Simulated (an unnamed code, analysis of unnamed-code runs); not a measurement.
# H_O in Li2O (Fm-3m), charge 0

How does the lattice of Li2O (Fm-3m) respond to H_O at charge 0, and which states lie at the filling edge? The model is a cell of 96 host atoms with 1 O taken out and 1 H put in.

Calculated with the unnamed code; plane-wave PAW DFT, r2SCAN; relaxation and single points of a defect supercell.

## 1. The structure

The cell holds 96 atoms: 64 Li, 31 O and 1 H. Its edges and angles: a = 9.146 Å, b = 9.146 Å, c = 9.146 Å, α = 90.0°, β = 90.0°, γ = 90.0°. It derives from Li2O (space group Fm-3m). Nearest the centre at fractional (0.500, 0.500, 0.500): H93 at 0.00 Å, Li4 at 1.98 Å, Li31 at 1.98 Å, Li20 at 1.98 Å, Li54 at 1.98 Å, Li62 at 1.98 Å, Li73 at 1.98 Å, Li39 at 1.98 Å.

The host's dielectric constants go in as inputs: 2.93 for the electrons alone, 6.74 with the ions, computed on the host (DFPT, PBEsol, on the LDA cell), and a cell off the functional's own equilibrium shifts the ionic part.

The cell's shortest repeat is 9.1 Å.

The run is spin-polarised, with the moment locked to 1 μB.

## 2. Relaxation, r2SCAN

Random displacements of about 0.05 Å break the site symmetry at the start, so that the relaxation can reach a distorted minimum if there is one. Forces are taken at the zone centre alone. The electron count is odd, so at least one spin is unpaired; this run locks the moment at 1 μB.

q0_M1.relax_smeared/input.yaml reads:

```yaml
crystal:
  lattice:
    - [9.14563335, 0.0, 0.0]
    - [0.0, 9.14563335, 0.0]
    - [0.0, 0.0, 9.14563335]
  atoms:
    - { symbol: Li, position: [0.125, 0.125, 0.375] }
    - { symbol: Li, position: [0.125, 0.375, 0.125] }
[... 1 atom line left out ...]
    - { symbol: Li, position: [0.375, 0.375, 0.375] }
[... 1 atom line left out ...]
    - { symbol: Li, position: [0.125, 0.375, 0.375] }
    - { symbol: Li, position: [0.375, 0.125, 0.375] }
    - { symbol: Li, position: [0.375, 0.375, 0.125] }
[... 5 atom lines left out ...]
    - { symbol: Li, position: [0.125, 0.375, 0.625] }
    - { symbol: Li, position: [0.375, 0.125, 0.625] }
    - { symbol: Li, position: [0.375, 0.375, 0.875] }
[... 3 atom lines left out ...]
    - { symbol: Li, position: [0.375, 0.375, 0.625] }
[... 3 atom lines left out ...]
    - { symbol: O, position: [0.25, 0.25, 0.5] }
    - { symbol: Li, position: [0.125, 0.625, 0.375] }
[... 1 atom line left out ...]
    - { symbol: Li, position: [0.375, 0.625, 0.125] }
    - { symbol: Li, position: [0.375, 0.875, 0.375] }
[... 2 atom lines left out ...]
    - { symbol: Li, position: [0.375, 0.625, 0.375] }
[... 3 atom lines left out ...]
    - { symbol: O, position: [0.25, 0.5, 0.25] }
[... 3 atom lines left out ...]
    - { symbol: Li, position: [0.375, 0.625, 0.625] }
[... 1 atom line left out ...]
    - { symbol: Li, position: [0.125, 0.625, 0.625] }
[... 1 atom line left out ...]
    - { symbol: Li, position: [0.375, 0.625, 0.875] }
    - { symbol: Li, position: [0.375, 0.875, 0.625] }
[... 2 atom lines left out ...]
    - { symbol: O, position: [0.25, 0.5, 0.75] }
    - { symbol: O, position: [0.25, 0.75, 0.5] }
    - { symbol: Li, position: [0.625, 0.125, 0.375] }
    - { symbol: Li, position: [0.625, 0.375, 0.125] }
[... 1 atom line left out ...]
    - { symbol: Li, position: [0.875, 0.375, 0.375] }
[... 1 atom line left out ...]
    - { symbol: Li, position: [0.625, 0.375, 0.375] }
[... 3 atom lines left out ...]
    - { symbol: O, position: [0.5, 0.25, 0.25] }
[... 3 atom lines left out ...]
    - { symbol: Li, position: [0.625, 0.375, 0.625] }
[... 2 atom lines left out ...]
    - { symbol: Li, position: [0.625, 0.125, 0.625] }
    - { symbol: Li, position: [0.625, 0.375, 0.875] }
[... 1 atom line left out ...]
    - { symbol: Li, position: [0.875, 0.375, 0.625] }
[... 1 atom line left out ...]
    - { symbol: O, position: [0.5, 0.25, 0.75] }
[... 1 atom line left out ...]
    - { symbol: O, position: [0.75, 0.25, 0.5] }
    - { symbol: Li, position: [0.625, 0.625, 0.375] }
[... 3 atom lines left out ...]
    - { symbol: Li, position: [0.625, 0.625, 0.125] }
    - { symbol: Li, position: [0.625, 0.875, 0.375] }
    - { symbol: Li, position: [0.875, 0.625, 0.375] }
[... 2 atom lines left out ...]
    - { symbol: O, position: [0.5, 0.75, 0.25] }
    - { symbol: O, position: [0.75, 0.5, 0.25] }
[... 1 atom line left out ...]
    - { symbol: Li, position: [0.625, 0.625, 0.875] }
    - { symbol: Li, position: [0.625, 0.875, 0.625] }
    - { symbol: Li, position: [0.875, 0.625, 0.625] }
[... 1 atom line left out ...]
    - { symbol: Li, position: [0.625, 0.625, 0.625] }
[... 3 atom lines left out ...]
    - { symbol: H, position: [0.5, 0.5, 0.5] }
    - { symbol: O, position: [0.5, 0.75, 0.75] }
    - { symbol: O, position: [0.75, 0.5, 0.75] }
    - { symbol: O, position: [0.75, 0.75, 0.5] }
  host:
    repeats: [2, 2, 2]
    atoms:
      - { symbol: Li, position: [0.25, 0.25, 0.75] }
      - { symbol: Li, position: [0.25, 0.75, 0.25] }
      # ... 10 more atoms of the perfect host
basis:
  ecutwfc: 500
  xc_grid: 2
hamiltonian:
  xc: r2scan
kpoints:
  mp_grid: { grid: [1, 1, 1] }
magnetization:
  spin_polarized: true
  initial_magnetization: 1
  spin_locking: { lock_magnetization: hard }
scf:
  occupations: { method: fermi_dirac, width: 0.01 }
  max_iter: 100
output:
  forces: true
  charged_corrections:
    epsilon: 2.93
    static_epsilon: 6.74
    defect_position: [0.5, 0.5, 0.5]
relax:
  f_tol: 0.01
  max_steps: 80
  random_displacement: { amplitude: 0.05, seed: 8962 }
checkpoint:
  write: "../q0_M1.relax_smeared.run"
  compress: false
  write_wavefunctions: true
  write_every: 100000
```

Run with:

```
dft run input.yaml --threads 4 --pin off --max-ram 14131MiB --backend cpu --events-out ev --progress --plain --runs-dir out
```

Numbers of over 12 decimals in the logs are rounded to 6 here.

Log:

```text
[... repeated set-up lines and file paths are left out, and long positions are rounded to six places ...]
Warning: This run holds its total moment fixed (magnetization.spin_locking.lock_magnetization: hard) and mixes its density by anderson or broyden (scf.mixing.algorithm, typed or taken by auto). [...]
Engine: dft, aarch64-unknown-linux-gnu
Pseudopotentials: kind: paw
Pseudopotential: Li, paw, valence charge 3, recommended cutoff 500 eV (meta_gga), Li.paw
Pseudopotential: O, paw, valence charge 6, recommended cutoff 500 eV (meta_gga), O.paw
Pseudopotential: H, paw, valence charge 1, recommended cutoff 500 eV (meta_gga), H.paw
Functional definition: r2SCAN
  parameter k0 = 0.174
  parameter k1 = 0.065
  parameter a1 = 4.9479
  exchange = r2scan_x(k0 = k0, k1 = k1, a1 = a1)
  correlation = r2scan_c
Crystal: 96 atoms, lattice volume = 764.965 Å³
Basis set: ecut = 500 eV, 19549 PW (Γ), exchange–correlation on 144×144×144 points (8 copies of the dense FFT grid, shifted against one another)
Bands: 286, of which v1, the nominal top of the filled ones, is band 190 counted from 1 (189 counted from 0)
Symmetry: 1 space group operations
k-points: 1
Non-local potential: Li, projectors of the file, l = 0: 3, l = 1: 2, l = 2: 1
Non-local potential: O, projectors of the file, l = 0: 2, l = 1: 2, l = 2: 1
Non-local potential: H, projectors of the file, l = 0: 2, l = 1: 1
PAW form: soft (Blöchl's): semilocal exchange-correlation on the pseudo side does not see the compensation charge
PAW frozen core: O, regenerated for the run's functional (the file was generated under x = pbe(κ = 0.804, μ = 0.219515), c = pbe(β = 0.066725))
PAW one-centre angular grid: Li, 302 points (default); XC on 327 of its mesh's 2665 points in the sphere
PAW one-centre angular grid: O, 302 points (default); XC on 160 Gauss nodes
PAW one-centre angular grid: H, 302 points (default); XC on 160 Gauss nodes
Initial density: superposition of atomic densities (chi_scale 0.1, normalization cell, long waves kept (reshape's long-wave potential 0.44 eV rms))
Starting moments: Σ|m| = 1 μB on 96 of 96 sites
Initial wavefunctions: pseudopotential atomic-orbital guess
Functional: x = r2scan, c = r2scan; τ floored in thin density (d = 2e-4 eV/Å³)
SCF iter   1: F=—  HF=-30859.022736 eV  |F-HF|=—  |Δ(HF+E_count)|=         —  Δρ=2.68e-2 (↑2.49e-2 ↓2.68e-2)  dr2=1.71e1  dr2_τ=5.91e-1  dr2_m=6.01e-2  M=1.000 μB ∫|m|=1.018 μB  β_m=1.20  ethr=3.10e-3  ⟨swp⟩=6.0  Hψ=2488  notcnv=0  defer=80
preconditioner: auto → Resta (q_TF=auto, 2.427 Å⁻¹)  ε∞=3.1  [insulator: Δε(μ)=0.065 eV  Ē_g=12.642 eV  σ=0.010 eV  W_gap=0.92  n_scr=178 (ndim 8)  ℏωp=18.5 eV  f_vac=0.000  D(μ)=7.29/eV (n_scr^D=26)  ε∞_Penn≈3.1]
spin=Collinear: Resta preconditioning applied to the charge; magnetization (m = ρ↑ − ρ↓) channel mixes plain (no charge-response kernel on spin).
SCF iter   2: F=—  HF=-30866.168894 eV  |F-HF|=—  |Δ(HF+E_count)|=    7.15e0  Δρ=1.96e-2 (↑1.96e-2 ↓1.93e-2)  dr2=9.89e0  dr2_τ=9.20e-2  dr2_m=3.52e-3  M=1.000 μB ∫|m|=1.115 μB  β_m=1.20  ethr=3.10e-3  ⟨swp⟩=2.0  Hψ=860  notcnv=0  defer=180  κ⁻¹=1.0e0(r=1)
SCF iter   3: F=—  HF=-30869.738645 eV  |F-HF|=—  |Δ(HF+E_count)|=    3.57e0  Δρ=8.74e-3 (↑8.10e-3 ↓8.74e-3)  dr2=1.78e0  dr2_τ=2.39e-2  dr2_m=1.00e-2  M=1.000 μB ∫|m|=1.145 μB  β_m=1.20  ethr=2.61e-3  ⟨swp⟩=2.5  Hψ=728  notcnv=0  defer=180  κ⁻¹=1.4e-1(r=2)
SCF iter   4: F=—  HF=-30870.780220 eV  |F-HF|=—  |Δ(HF+E_count)|=    1.04e0  Δρ=3.56e-3 (↑3.56e-3 ↓3.17e-3)  dr2=4.06e-1  dr2_τ=3.38e-3  dr2_m=4.85e-3  M=1.000 μB ∫|m|=1.125 μB  β_m=1.20  ethr=4.70e-4  ⟨swp⟩=2.0  Hψ=859  notcnv=0  defer=181  κ⁻¹=2.6e-2(r=3)
SCF iter   5: F=—  HF=-30870.850159 eV  |F-HF|=—  |Δ(HF+E_count)|=   6.99e-2  Δρ=2.54e-3 (↑2.54e-3 ↓2.23e-3)  dr2=3.17e-1  dr2_τ=4.80e-3  dr2_m=8.79e-4  M=1.000 μB ∫|m|=1.120 μB  β_m=1.20  ethr=1.07e-4  ⟨swp⟩=2.5  Hψ=727  notcnv=0  defer=181  κ⁻¹=2.9e-3(r=4)
SCF iter   6: F=—  HF=-30870.866161 eV  |F-HF|=—  |Δ(HF+E_count)|=   1.60e-2  Δρ=1.39e-3 (↑1.33e-3 ↓1.39e-3)  dr2=8.68e-2  dr2_τ=5.59e-4  dr2_m=1.44e-3  M=1.000 μB ∫|m|=1.116 μB  β_m=1.20  ethr=8.36e-5  ⟨swp⟩=3.5  Hψ=603  notcnv=0  defer=181  κ⁻¹=2.3e-3(r=5)
SCF iter   7: F=—  HF=-30870.904281 eV  |F-HF|=—  |Δ(HF+E_count)|=   3.81e-2  Δρ=1.67e-3 (↑1.67e-3 ↓5.67e-4)  dr2=1.13e-1  dr2_τ=1.58e-4  dr2_m=4.67e-3  M=1.000 μB ∫|m|=1.110 μB  β_m=1.20  ethr=2.29e-5  ⟨swp⟩=3.5  Hψ=829  notcnv=0  defer=180  κ⁻¹=1.5e-3(r=6)
SCF iter   8: F=—  HF=-30870.906819 eV  |F-HF|=—  |Δ(HF+E_count)|=   2.54e-3  Δρ=1.70e-3 (↑1.70e-3 ↓5.66e-4)  dr2=1.20e-1  dr2_τ=1.53e-4  dr2_m=4.65e-3  M=1.000 μB ∫|m|=1.110 μB  β_m=1.20  ethr=2.29e-5  ⟨swp⟩=2.0  Hψ=403  notcnv=0  defer=180  κ⁻¹=1.2e-5(r=7)
SCF iter   9: F=—  HF=-30870.901864 eV  |F-HF|=—  |Δ(HF+E_count)|=   4.96e-3  Δρ=1.84e-3 (↑1.84e-3 ↓5.42e-4)  dr2=1.39e-1  dr2_τ=1.70e-4  dr2_m=5.70e-3  M=1.000 μB ∫|m|=1.113 μB  β_m=1.20  ethr=2.29e-5  ⟨swp⟩=2.5  Hψ=596  notcnv=0  defer=180  κ⁻¹=1.1e-5(r=8)
SCF iter  10: F=—  HF=-30870.897411 eV  |F-HF|=—  |Δ(HF+E_count)|=   4.45e-3  Δρ=2.17e-3 (↑2.17e-3 ↓5.45e-4)  dr2=1.91e-1  dr2_τ=2.19e-4  dr2_m=8.04e-3  M=1.000 μB ∫|m|=1.117 μB  β_m=1.20  ethr=2.29e-5  ⟨swp⟩=3.0  Hψ=602  notcnv=0  defer=180  κ⁻¹=6.8e-6(r=8)
SCF iter  11: F=—  HF=-30870.900895 eV  |F-HF|=—  |Δ(HF+E_count)|=   3.48e-3  Δρ=1.84e-3 (↑1.84e-3 ↓5.14e-4)  dr2=1.38e-1  dr2_τ=1.67e-4  dr2_m=5.74e-3  M=1.000 μB ∫|m|=1.114 μB  β_m=1.20  ethr=2.29e-5  ⟨swp⟩=2.5  Hψ=730  notcnv=0  defer=180  κ⁻¹=3.6e-5(r=8)
SCF iter  12: F=—  HF=-30870.900634 eV  |F-HF|=—  |Δ(HF+E_count)|=   2.61e-4  Δρ=5.01e-4 (↑5.01e-4 ↓2.39e-4)  dr2=3.79e-3  dr2_τ=2.13e-5  dr2_m=6.29e-4  M=1.000 μB ∫|m|=1.114 μB  β_m=1.20  ethr=2.29e-5  ⟨swp⟩=3.5  Hψ=987  notcnv=0  defer=180  κ⁻¹=7.6e-5(r=8)
SCF iter  13: F=—  HF=-30870.904841 eV  |F-HF|=—  |Δ(HF+E_count)|=   4.21e-3  Δρ=7.31e-4 (↑7.31e-4 ↓1.33e-4)  dr2=1.40e-2  dr2_τ=1.94e-5  dr2_m=9.61e-4  M=1.000 μB ∫|m|=1.110 μB  β_m=1.20  ethr=1.00e-6  ⟨swp⟩=2.5  Hψ=1050  notcnv=0  defer=181  κ⁻¹=7.4e-5(r=8)
SCF iter  14: F=—  HF=-30870.906117 eV  |F-HF|=—  |Δ(HF+E_count)|=   1.28e-3  Δρ=4.75e-4 (↑4.75e-4 ↓1.40e-4)  dr2=5.88e-3  dr2_τ=1.24e-5  dr2_m=3.61e-4  M=1.000 μB ∫|m|=1.108 μB  β_m=1.20  ethr=1.00e-6  ⟨swp⟩=2.5  Hψ=779  notcnv=0  defer=181  κ⁻¹=7.8e-5(r=8)
SCF iter  15: F=—  HF=-30870.907253 eV  |F-HF|=—  |Δ(HF+E_count)|=   1.14e-3  Δρ=4.88e-4 (↑4.88e-4 ↓1.02e-4)  dr2=6.81e-3  dr2_τ=9.28e-6  dr2_m=4.28e-4  M=1.000 μB ∫|m|=1.108 μB  β_m=1.20  ethr=1.00e-6  ⟨swp⟩=2.0  Hψ=685  notcnv=0  defer=181  κ⁻¹=1.4e-4(r=8)
[...]
relax step   7: F+E_penalty+E_count = -30872.46154099 eV  Δ(F+E_penalty+E_count) = -3.058e-2 eV  max|allowed force component| = 1.291e-1 eV/Å  Δτ_max = 0.1965 Å  (10 SCF iters, dr2 threshold 3.57e-6 eV, accepted)
relax step   8: F+E_penalty+E_count = -30872.49624772 eV  Δ(F+E_penalty+E_count) = -3.471e-2 eV  max|allowed force component| = 1.148e-1 eV/Å  Δτ_max = 0.1952 Å  (9 SCF iters, dr2 threshold 1.39e-5 eV, accepted)
relax step   9: F+E_penalty+E_count = -30872.51696298 eV  Δ(F+E_penalty+E_count) = -2.072e-2 eV  max|allowed force component| = 1.842e-1 eV/Å  Δτ_max = 0.1878 Å  (9 SCF iters, dr2 threshold 1.04e-5 eV, accepted)
relax step  10: F+E_penalty+E_count = -30872.51478522 eV  Δ(F+E_penalty+E_count) = +2.178e-3 eV  max|allowed force component| = 1.548e-1 eV/Å  Δτ_max = 0.1942 Å  (8 SCF iters, dr2 threshold 2.68e-5 eV, rejected (line search))
relax step  11: F+E_penalty+E_count = -30872.52601306 eV  Δ(F+E_penalty+E_count) = -9.050e-3 eV  max|allowed force component| = 2.132e-2 eV/Å  Δτ_max = 0.0970 Å  (11 SCF iters, accepted)
relax step  12: F+E_penalty+E_count = -30872.52789565 eV  Δ(F+E_penalty+E_count) = -1.883e-3 eV  max|allowed force component| = 3.576e-2 eV/Å  Δτ_max = 0.0970 Å  (10 SCF iters, accepted)
relax step  13: F+E_penalty+E_count = -30872.52881795 eV  Δ(F+E_penalty+E_count) = -9.223e-4 eV  max|allowed force component| = 2.147e-2 eV/Å  Δτ_max = 0.0863 Å  (10 SCF iters, accepted)
relax step  14: F+E_penalty+E_count = -30872.52912165 eV  Δ(F+E_penalty+E_count) = -3.037e-4 eV  max|allowed force component| = 3.851e-3 eV/Å  Δτ_max = 0.0043 Å  (7 SCF iters, dr2 threshold 1.66e-7 eV, accepted)
iter 1 solved again at ethr=1.90e-12 eV; its pass at ethr=3.10e-3 eV (dr2=7.21e-9 eV) is discarded
SCF iter   1: F=—  HF=-30872.529122 eV  |F-HF|=—  |Δ(HF+E_count)|=         —  Δρ=6.37e-7 (↑6.37e-7 ↓6.26e-7)  dr2=7.24e-9  dr2_τ=1.66e-10  dr2_m=1.02e-10  M=1.000 μB ∫|m|=1.069 μB  β_m=1.20  ethr=1.90e-12  ⟨swp⟩=3.0  Hψ=2017  notcnv=0  defer=154
SCF iter   2: F=-30872.529122 eV  HF=-30872.529122 eV  |F-HF|=2.20e-9  |Δ(HF+E_count)|=   2.26e-9  Δρ=4.65e-7 (↑4.65e-7 ↓4.59e-7)  dr2=4.16e-9  dr2_τ=8.49e-11  dr2_m=4.60e-12  M=1.000 μB ∫|m|=1.069 μB  ethr=1.90e-12  ⟨swp⟩=2.0  Hψ=959  notcnv=0
SCF 15 converged in 2 iterations: F = -30872.529122 eV  dr2 = 4.16e-9
relax step  15: F+E_penalty+E_count = -30872.52912165 eV  Δ(F+E_penalty+E_count) = -6.949e-10 eV  max|allowed force component| = 3.857e-3 eV/Å  Δτ_max = 0.0000 Å  (2 SCF iters, accepted)
NSCF: frozen V_eff on 1 k-points
the search or the solves at the SCF's close seem to have found levels that the self-consistency loop had missed (the run counts 1). By its estimate they hold under 1e-12 electrons; where the run keeps them, the occupations were computed again with them
iter 1 solved again at ethr=1.10e-12 eV; its pass at ethr=3.10e-3 eV (dr2=4.17e-9 eV) is discarded
SCF iter   1: F=—  HF=-30872.529122 eV  |F-HF|=—  |Δ(HF+E_count)|=         —  Δρ=4.65e-7 (↑4.65e-7 ↓4.59e-7)  dr2=4.16e-9  dr2_τ=8.49e-11  dr2_m=4.50e-12  M=1.000 μB ∫|m|=1.069 μB  β_m=1.20  ethr=1.10e-12  ⟨swp⟩=2.0  Hψ=1957  notcnv=0
SCF iter   2: F=-30872.529122 eV  HF=-30872.529122 eV  |F-HF|=1.37e-9  |Δ(HF+E_count)|=   1.16e-9  Δρ=3.47e-7 (↑3.47e-7 ↓3.43e-7)  dr2=2.44e-9  dr2_τ=4.60e-11  dr2_m=6.62e-13  M=1.000 μB ∫|m|=1.069 μB  ethr=1.10e-12  ⟨swp⟩=2.0  Hψ=863  notcnv=0
SCF 16 converged in 2 iterations: F = -30872.529122 eV  dr2 = 2.44e-9
NSCF: frozen V_eff on 1 k-points
the band table was solved once a step of the walk had ended and its energy, with any forces and stress, was formed, with the checks that follow a solve (1783 applications of the Hamiltonian). They found nothing against the state; [...]
SCF converged after 2 iterations
Stability not checked: this state was not tested for a lower state beside it, because the mixer in use, unlike msr1, does not test its closes by its own steps (another_mixer; see scf.mixing.algorithm and scf.lower_state_search)
Magnetization: 1.0000 μB (190.0000 up, 189.0000 down)
Absolute magnetization: 1.0699 μB (∫|ρ↑−ρ↓|, with the PAW one-centre terms)
Spin contamination: 0.0048 ħ² per cell (⟨S²⟩ above its minimum at these occupations)
Per-site moments (μB) at R_I (Å): [(0.000285451, 0.810117), (0.000285262, 0.810108), (0.000440711, 0.814973), [... 93 left out ...]
Free energy (F): -30872.529122 eV
Harris-Foulkes:  -30872.529122 eV  (|F-HF|=1.37e-9)
Internal energy: -30872.529122 eV  (E = F + TS)
E sigma→0 (E₀):  -30872.529122 eV
Fermi energy:    6.898440 (↑ 7.311272, ↓ 5.364671) eV
--- Per-component energies (eV) ---
  E_band       = -5853.832988
  E_kinetic    = 7030.758135
  E_local      = -18098.567005  (includes V_loc(G=0)·N_el)
  E_nonlocal   = -644.629972
  E_hartree    = 6058.706401
  E_xc         = -3035.310872
  E_vxc        = -4370.412582  (∫ρ·V_xc dr)
  E_paw        = -6362.139954  (= ΣΔE_a)
  E_vpaw       = -2170.972344  (= ΣTr[D̂ρ^β])
  E_aug_tail   = 0.027427  (compensation charges beyond the density's cutoff)
  E_vtau       = 282.550671  (kinetic-family band-sum trace: ∫τ·v_τ [+ j·A + Jᵃ·Aᵃ] dr)
  E_ewald      = -15820.383114
  E_core_change = -0.990168  (= ΣΔE_core)
  E_smearing   = -0.000000  (= −TS)
  E_closure    = -0.000000  (closes the sum)
  Σ components = -30872.529122   (vs F -30872.529122, Δ=0.00e0)
--- Forces (eV/Å), atoms counted from 1 ---
  atom   1  Li     0.00078169     0.00039677     0.00073036
  atom   2  Li     0.00048323     0.00079951     0.00043220
  [... 1 atom left out ...]
  atom   4  Li     0.00322318     0.00167857     0.00098580
  [... 15 atoms left out ...]
  atom  20  Li     0.00374609     0.00210333    -0.00102454
  [... 10 atoms left out ...]
  atom  31  Li     0.00424614    -0.00090361     0.00239826
  [... 7 atoms left out ...]
  atom  39  Li     0.00433140    -0.00155713    -0.00223752
  [... 14 atoms left out ...]
  atom  54  Li    -0.00124496     0.00260622     0.00291589
  [... 3 atoms left out ...]
  atom  58  O      0.00046696    -0.00189358    -0.00198940
  [... 3 atoms left out ...]
  atom  62  Li    -0.00123149     0.00123435    -0.00283062
  [... 10 atoms left out ...]
  atom  73  Li    -0.00178597    -0.00231127     0.00062544
  [... 15 atoms left out ...]
  atom  89  Li    -0.00160493    -0.00036196    -0.00063412
  [... 3 atoms left out ...]
  atom  93  H     -0.00130598    -0.00072493    -0.00007840
  [... 3 atoms left out ...]
  max |Σ_I F_I| component: 4.52e-2 eV/Å
--- Band table (eV) ---
  k-point 0 ↑: bands = ["-41.5322", "-41.4820", "-41.4819", "-41.4812", [... 278 left out ...] "17.3739", "17.3741", "17.3882", "17.3885"]
  k-point 0 ↓: bands = ["-41.5109", "-41.4732", "-41.4542", "-41.4541", [... 278 left out ...] "17.3857", "17.3859", "17.3921", "17.3988"]
--- Relaxed structure (15 steps of the walk, 14 accepted, 0 SCFs on fresh bases) ---
  F+E_penalty+E_count = -30872.52912165 eV   max|allowed force component| = 3.857e-3 eV/Å
  atoms:
    - { symbol: Li, position: [0.123459, 0.124560, 0.374697] }
    - { symbol: Li, position: [0.123465, 0.375025, 0.124219] }
    [... 1 atom left out ...]
    - { symbol: Li, position: [0.362521, 0.367521, 0.367203] }
    [... 15 atoms left out ...]
    - { symbol: Li, position: [0.362517, 0.367517, 0.632254] }
    [... 10 atoms left out ...]
    - { symbol: Li, position: [0.362520, 0.632575, 0.367179] }
    [... 7 atoms left out ...]
    - { symbol: Li, position: [0.362510, 0.632606, 0.632275] }
    [... 14 atoms left out ...]
    - { symbol: Li, position: [0.633807, 0.370128, 0.369758] }
    [... 3 atoms left out ...]
    - { symbol: O, position: [0.498190, 0.250652, 0.250311] }
    [... 3 atoms left out ...]
    - { symbol: Li, position: [0.633809, 0.370148, 0.629664] }
    [... 10 atoms left out ...]
    - { symbol: Li, position: [0.633842, 0.630018, 0.369801] }
    [... 15 atoms left out ...]
    - { symbol: Li, position: [0.633816, 0.629974, 0.629636] }
    [... 3 atoms left out ...]
    - { symbol: H, position: [0.647833, 0.500064, 0.499702] }
    [... 3 atoms left out ...]
```

The job ended after 6.6 min (4 threads of Arm Neoverse V2, shared host; peak memory 2.1 GiB; 26 min of CPU time).

Step by step:

```csv
step,energy less that of the first step (eV),largest force component (eV/Å)
1,0.0000,0.9045
2,-0.9033,0.4129
3,-1.3510,0.4086
4,-1.4523,0.1664
5,-1.4907,0.1043
6,-1.5224,0.0954
7,-1.5530,0.1291
8,-1.5877,0.1148
9,-1.6084,0.1842
10,-1.6062,0.1548
11,-1.6175,0.0213
12,-1.6193,0.0358
13,-1.6203,0.0215
14,-1.6206,0.0039
15,-1.6206,0.0039
```

Relaxation step 10 was tried and not accepted.

The atoms that moved most (Å, from the sites as typed, ahead of the random displacement, the mean shift of all atoms taken out):

```csv
atom,dx,dy,dz,length
H93,1.351,0.000,0.000,1.351
Li39,-0.116,0.069,0.069,0.151
Li20,-0.116,-0.069,0.069,0.151
Li4,-0.116,-0.069,-0.069,0.151
Li31,-0.116,0.069,-0.069,0.151
Li73,0.079,0.045,-0.045,0.102
Li54,0.079,-0.045,-0.045,0.102
Li62,0.079,-0.045,0.045,0.102
```

The largest force component ends at 0.0039 eV/Å, within the tolerance of 0.01 eV/Å. The energy fell by 1.62 eV, counted from the randomly displaced start.

Neighbours of H93 at the end:

```csv
atom,distance (Å)
Li89,1.685
Li73,1.685
Li62,1.685
Li54,1.686
O72,2.557
O96,2.557
O83,2.557
O95,2.557
Li52,2.604
Li87,2.604
Li68,2.604
Li79,2.604
```

[end of part 1 of 2]

[Logs are printed without paths, hosts, clocks, repeated set-up lines and the standing remarks that a program may print on its own settings, such as how far it seeks lower states.]

[Hosts, paths, dates, database ids (printed as entryN), source tags and the programs' standing remarks are cut or masked in the printed files.]

[A defect's name tells the site on which it was built; relaxed atoms can leave that site.]

[For some hosts the program warned that the k-mesh of the response run may be too coarse for force constants and the static dielectric constant; such warnings are not shown here.]
